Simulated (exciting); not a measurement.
# W L₃-edge absorption of WN2, all-electron BSE, part 2 of 2

Aim: the W L₃ absorption edge of WN2 with the electron–hole interaction treated explicitly, and what each term of the kernel does.

exciting sodium; X-ray absorption, core-level Bethe-Salpeter equation, exchange and statically screened direct term, Tamm-Dancoff, all-electron LAPW+lo LDA.

So far. Step 5 (Independent particles): Maxima (height): 2.6 eV (0.85). The spectrum differs from the singlet run by 37 % r.m.s. Moving the earlier curve by +2.1 eV leaves 11 %. The highest maximum lies at 2.6 eV (0.85), against 0.6 eV (1.00). Step 6 (Exchange alone): Maxima (height): 2.6 eV (0.85). The spectrum is that of the independent-particle run within 1 %.

**7. Broadening (continued)**

The spectrum differs from the singlet run by 45 % r.m.s. The highest maximum lies at 1.3 eV (0.42), against 0.6 eV (1.00). Only the width of each line changes; the area stays. A table step wider than the lines misses their tops.

| E (eV) | first run | this run |
| --- | --- | --- |
| -12.0 | 0.05 | 0.11 |
| -11.0 | 0.05 | 0.12 |
| -10.0 | 0.06 | 0.14 |
| -9.0 | 0.08 | 0.16 |
| -8.0 | 0.09 | 0.18 |
| -7.0 | 0.12 | 0.20 |
| -6.0 | 0.15 | 0.23 |
| -5.0 | 0.20 | 0.26 |
| -4.0 | 0.27 | 0.30 |
| -3.0 | 0.39 | 0.33 |
| -2.0 | 0.56 | 0.36 |
| -1.0 | 0.79 | 0.39 |
| 0.0 | 0.97 | 0.41 |
| 1.0 | 0.98 | 0.42 |
| 2.0 | 0.85 | 0.41 |
| 3.0 | 0.67 | 0.40 |
| 4.0 | 0.52 | 0.39 |
| 5.0 | 0.42 | 0.36 |
| 6.0 | 0.35 | 0.34 |
| 7.0 | 0.31 | 0.32 |
| 8.0 | 0.29 | 0.30 |
| 9.0 | 0.27 | 0.28 |
| 10.0 | 0.26 | 0.27 |
| 11.0 | 0.25 | 0.25 |
| 12.0 | 0.24 | 0.24 |
| 13.0 | 0.23 | 0.23 |
| 14.0 | 0.21 | 0.22 |
| 15.0 | 0.20 | 0.21 |
| 16.0 | 0.19 | 0.20 |
| 17.0 | 0.18 | 0.19 |
| 18.0 | 0.18 | 0.18 |
| 19.0 | 0.17 | 0.17 |
| 20.0 | 0.16 | 0.17 |
| 21.0 | 0.15 | 0.16 |
| 22.0 | 0.15 | 0.15 |
| 23.0 | 0.14 | 0.15 |
| 24.0 | 0.15 | 0.14 |
| 25.0 | 0.16 | 0.14 |

**8. Another input**

In this try the input is made faulty on purpose, to show what that does.

Contents of input.xml:

```
<input>
  <title>WN2</title>
  <structure speciespath="." autormt="false" epslat="1.0e-5">
    <crystal>
      <basevect>5.5112194200 0.0000000000 0.0000000000</basevect>
      <basevect>-2.7556097099 4.7728560235 0.0000000000</basevect>
      <basevect>0.0000000000 0.0000000000 7.3720270807</basevect>
    </crystal>
    <species speciesfile="W.xml" rmt="1.885">
      <atom coord="0.6666666667 0.3333333333 0.5000000000"/>
    </species>
    <species speciesfile="N.xml" rmt="1.300">
      <atom coord="0.0000000000 0.0000000000 0.1817509600"/>
      <atom coord="0.0000000000 0.0000000000 0.8182490400"/>
    </species>
  </structure>
  <groundstate do="skip" xctype="LDA_PW" ngridk="6 6 4" rgkmax="7" gmaxvr="14" nempty="8" swidth="0.001" maxscl="100" epsengy="1e-5"/>
  <xs xstype="BSE" ngridk="5 5 4" ngridq="5 5 4" vkloff="0.097 0.273 0.493" rgkmax="7" nempty="22" gqmax="0.6" lmaxapwwf="5" lmaxemat="3" broad="0.09151" tevout="true">
    <energywindow intv="370.257 371.874" points="439"/>
    <screening screentype="full" nempty="37"/>
    <BSE xas="true" xasspecies="1" xasatom="1" xasedge="L3" bsetype="singlet" nstlxas="1 18"/>
    <qpointset>
      <qpoint>0 0 0</qpoint>
    </qpointset>
    <plan>
      <doonly task="xsgeneigvec"/>
      <doonly task="screen"/>
      <doonly task="scrcoulint"/>
      <doonly task="exccoulint"/>
    </plan>
  </xs>
</input>
```

Command:

```sh
> OMP_NUM_THREADS=1 mpirun -n 2 exciting
```

Numbers of over 12 decimals in the logs are rounded to 6 here.

What it wrote:

```text
| EXCITING SODIUM started for task xsgeneigvec ( 301)                          =
One-shot GS runs for BSE calculations
One-shot GS runs for k+qmt/2 grids
Info(xsgeneigvec): Generating eigenvectors for Q-point      1
Info(xsgeneigvec): Generation of eigenvectors finished
| EXCITING SODIUM started for task screen ( 430)                               =
Info(screenlauncher): Calculating screening for unshifted q-grid.
Info(screenlauncher): Number of q points:      21
Info(screenlauncher): lowest (partially)  unoccupied state:     20
Info(screenlauncher): highest (partially) occupied state  :     19
Info(screenlauncher): number of occupied states considered:   19
Info(screenlauncher): number of unoccupied states considered:   38
Info(screenlauncher): Starting loop over q-points
free(): invalid size
Program received signal SIGABRT: Process abort signal.
signal 6 (Aborted).
```

Wall time 46 s (2 MPI ranks of Arm Neoverse V1, shared host).

The run ended with an error.

What this input changed: cutoff of the screened term (bohr⁻¹) from 3 to 0.6 and cutoff of the exchange term (bohr⁻¹) from 2 to 0.6.

**9. The levels of theory side by side**

| level | curve passes 0.15 (eV) | highest maximum (eV) | its height |
| --- | --- | --- | --- |
| IP | -3.9 | 2.6 | 0.85 |
| RPA | -3.9 | 2.6 | 0.85 |
| singlet | -6.0 | 0.6 | 1.00 |

| E (eV) | IP | RPA | singlet |
| --- | --- | --- | --- |
| -12.0 | 0.03 | 0.03 | 0.05 |
| -11.0 | 0.04 | 0.04 | 0.05 |
| -10.0 | 0.05 | 0.05 | 0.06 |
| -9.0 | 0.05 | 0.05 | 0.08 |
| -8.0 | 0.06 | 0.06 | 0.09 |
| -7.0 | 0.07 | 0.07 | 0.12 |
| -6.0 | 0.09 | 0.09 | 0.15 |
| -5.0 | 0.11 | 0.11 | 0.20 |
| -4.0 | 0.15 | 0.15 | 0.27 |
| -3.0 | 0.20 | 0.20 | 0.39 |
| -2.0 | 0.27 | 0.27 | 0.56 |
| -1.0 | 0.39 | 0.39 | 0.79 |
| 0.0 | 0.54 | 0.54 | 0.97 |
| 1.0 | 0.71 | 0.71 | 0.98 |
| 2.0 | 0.83 | 0.83 | 0.85 |
| 3.0 | 0.84 | 0.84 | 0.67 |
| 4.0 | 0.76 | 0.76 | 0.52 |
| 5.0 | 0.64 | 0.64 | 0.42 |
| 6.0 | 0.53 | 0.53 | 0.35 |
| 7.0 | 0.44 | 0.44 | 0.31 |
| 8.0 | 0.37 | 0.37 | 0.29 |
| 9.0 | 0.34 | 0.34 | 0.27 |
| 10.0 | 0.32 | 0.32 | 0.26 |
| 11.0 | 0.30 | 0.30 | 0.25 |
| 12.0 | 0.29 | 0.29 | 0.24 |
| 13.0 | 0.28 | 0.28 | 0.23 |
| 14.0 | 0.26 | 0.26 | 0.21 |
| 15.0 | 0.24 | 0.24 | 0.20 |
| 16.0 | 0.23 | 0.23 | 0.19 |
| 17.0 | 0.22 | 0.22 | 0.18 |
| 18.0 | 0.22 | 0.22 | 0.18 |
| 19.0 | 0.21 | 0.21 | 0.17 |
| 20.0 | 0.20 | 0.20 | 0.16 |
| 21.0 | 0.19 | 0.19 | 0.15 |
| 22.0 | 0.18 | 0.18 | 0.15 |
| 23.0 | 0.17 | 0.17 | 0.14 |
| 24.0 | 0.18 | 0.18 | 0.15 |
| 25.0 | 0.19 | 0.19 | 0.16 |

**10. Summary of results**

| Property | Result |
| --- | --- |
| absorber and edge | W L₃, atom 1 |
| surroundings | 6 N at 2.09 Å (trigonal prismatic, site symmetry -6m2) |
| first bright state | -0.37 eV from the Kohn–Sham onset, on this mesh |
| highest maximum | 0.6 eV |
| cost of the BSE run | 31 min on 2 MPI ranks of Arm Neoverse V1, shared host; the last task ran on as many threads |

Is a core exciton bound? Undecided on this mesh: the first bright state (over 5 % of the brightest) lies at -0.37 eV from the Kohn–Sham onset and at -0.48 eV from the lowest bare transition of its own mesh. Changing the half width (eV) from 2.49 to 7.47 alters the spectrum by 45 % r.m.s. Exchange alone changes the independent-particle spectrum by 0.0 % r.m.s. Binding energies aren't converged on 100 k points. Exchange and the short-range direct term aren't converged in the kernel cutoff. The zero comes from the unshifted 6×6×4 ground-state mesh; it is exact only where the band minimum lies on that mesh. The conduction states carry no spin here, so the exchange coupling to the spinor core hole is only partly held. This core level is treated alone, with no coupling to its spin–orbit partner. The Kohn–Sham onset, 10087 eV, is no photon energy (tabulated edge of the element: 10207 eV): the scale needs a rigid shift. Bands and screening come from semilocal DFT, whose small gap overscreens. Vibrations and energy-dependent lifetimes are left out. The structure is a Materials Project entry, computed there, and may be a hypothetical form.

[Banner, clock and machine lines of the logs are left out without a mark of their own.]

[Logs are printed without paths, hosts, clocks, repeated set-up lines and the standing remarks that a program may print on its own settings, such as how far it seeks lower states.]

[Hosts, paths, dates, database ids (printed as entryN), source tags and the programs' standing remarks are cut or masked in the printed files.]
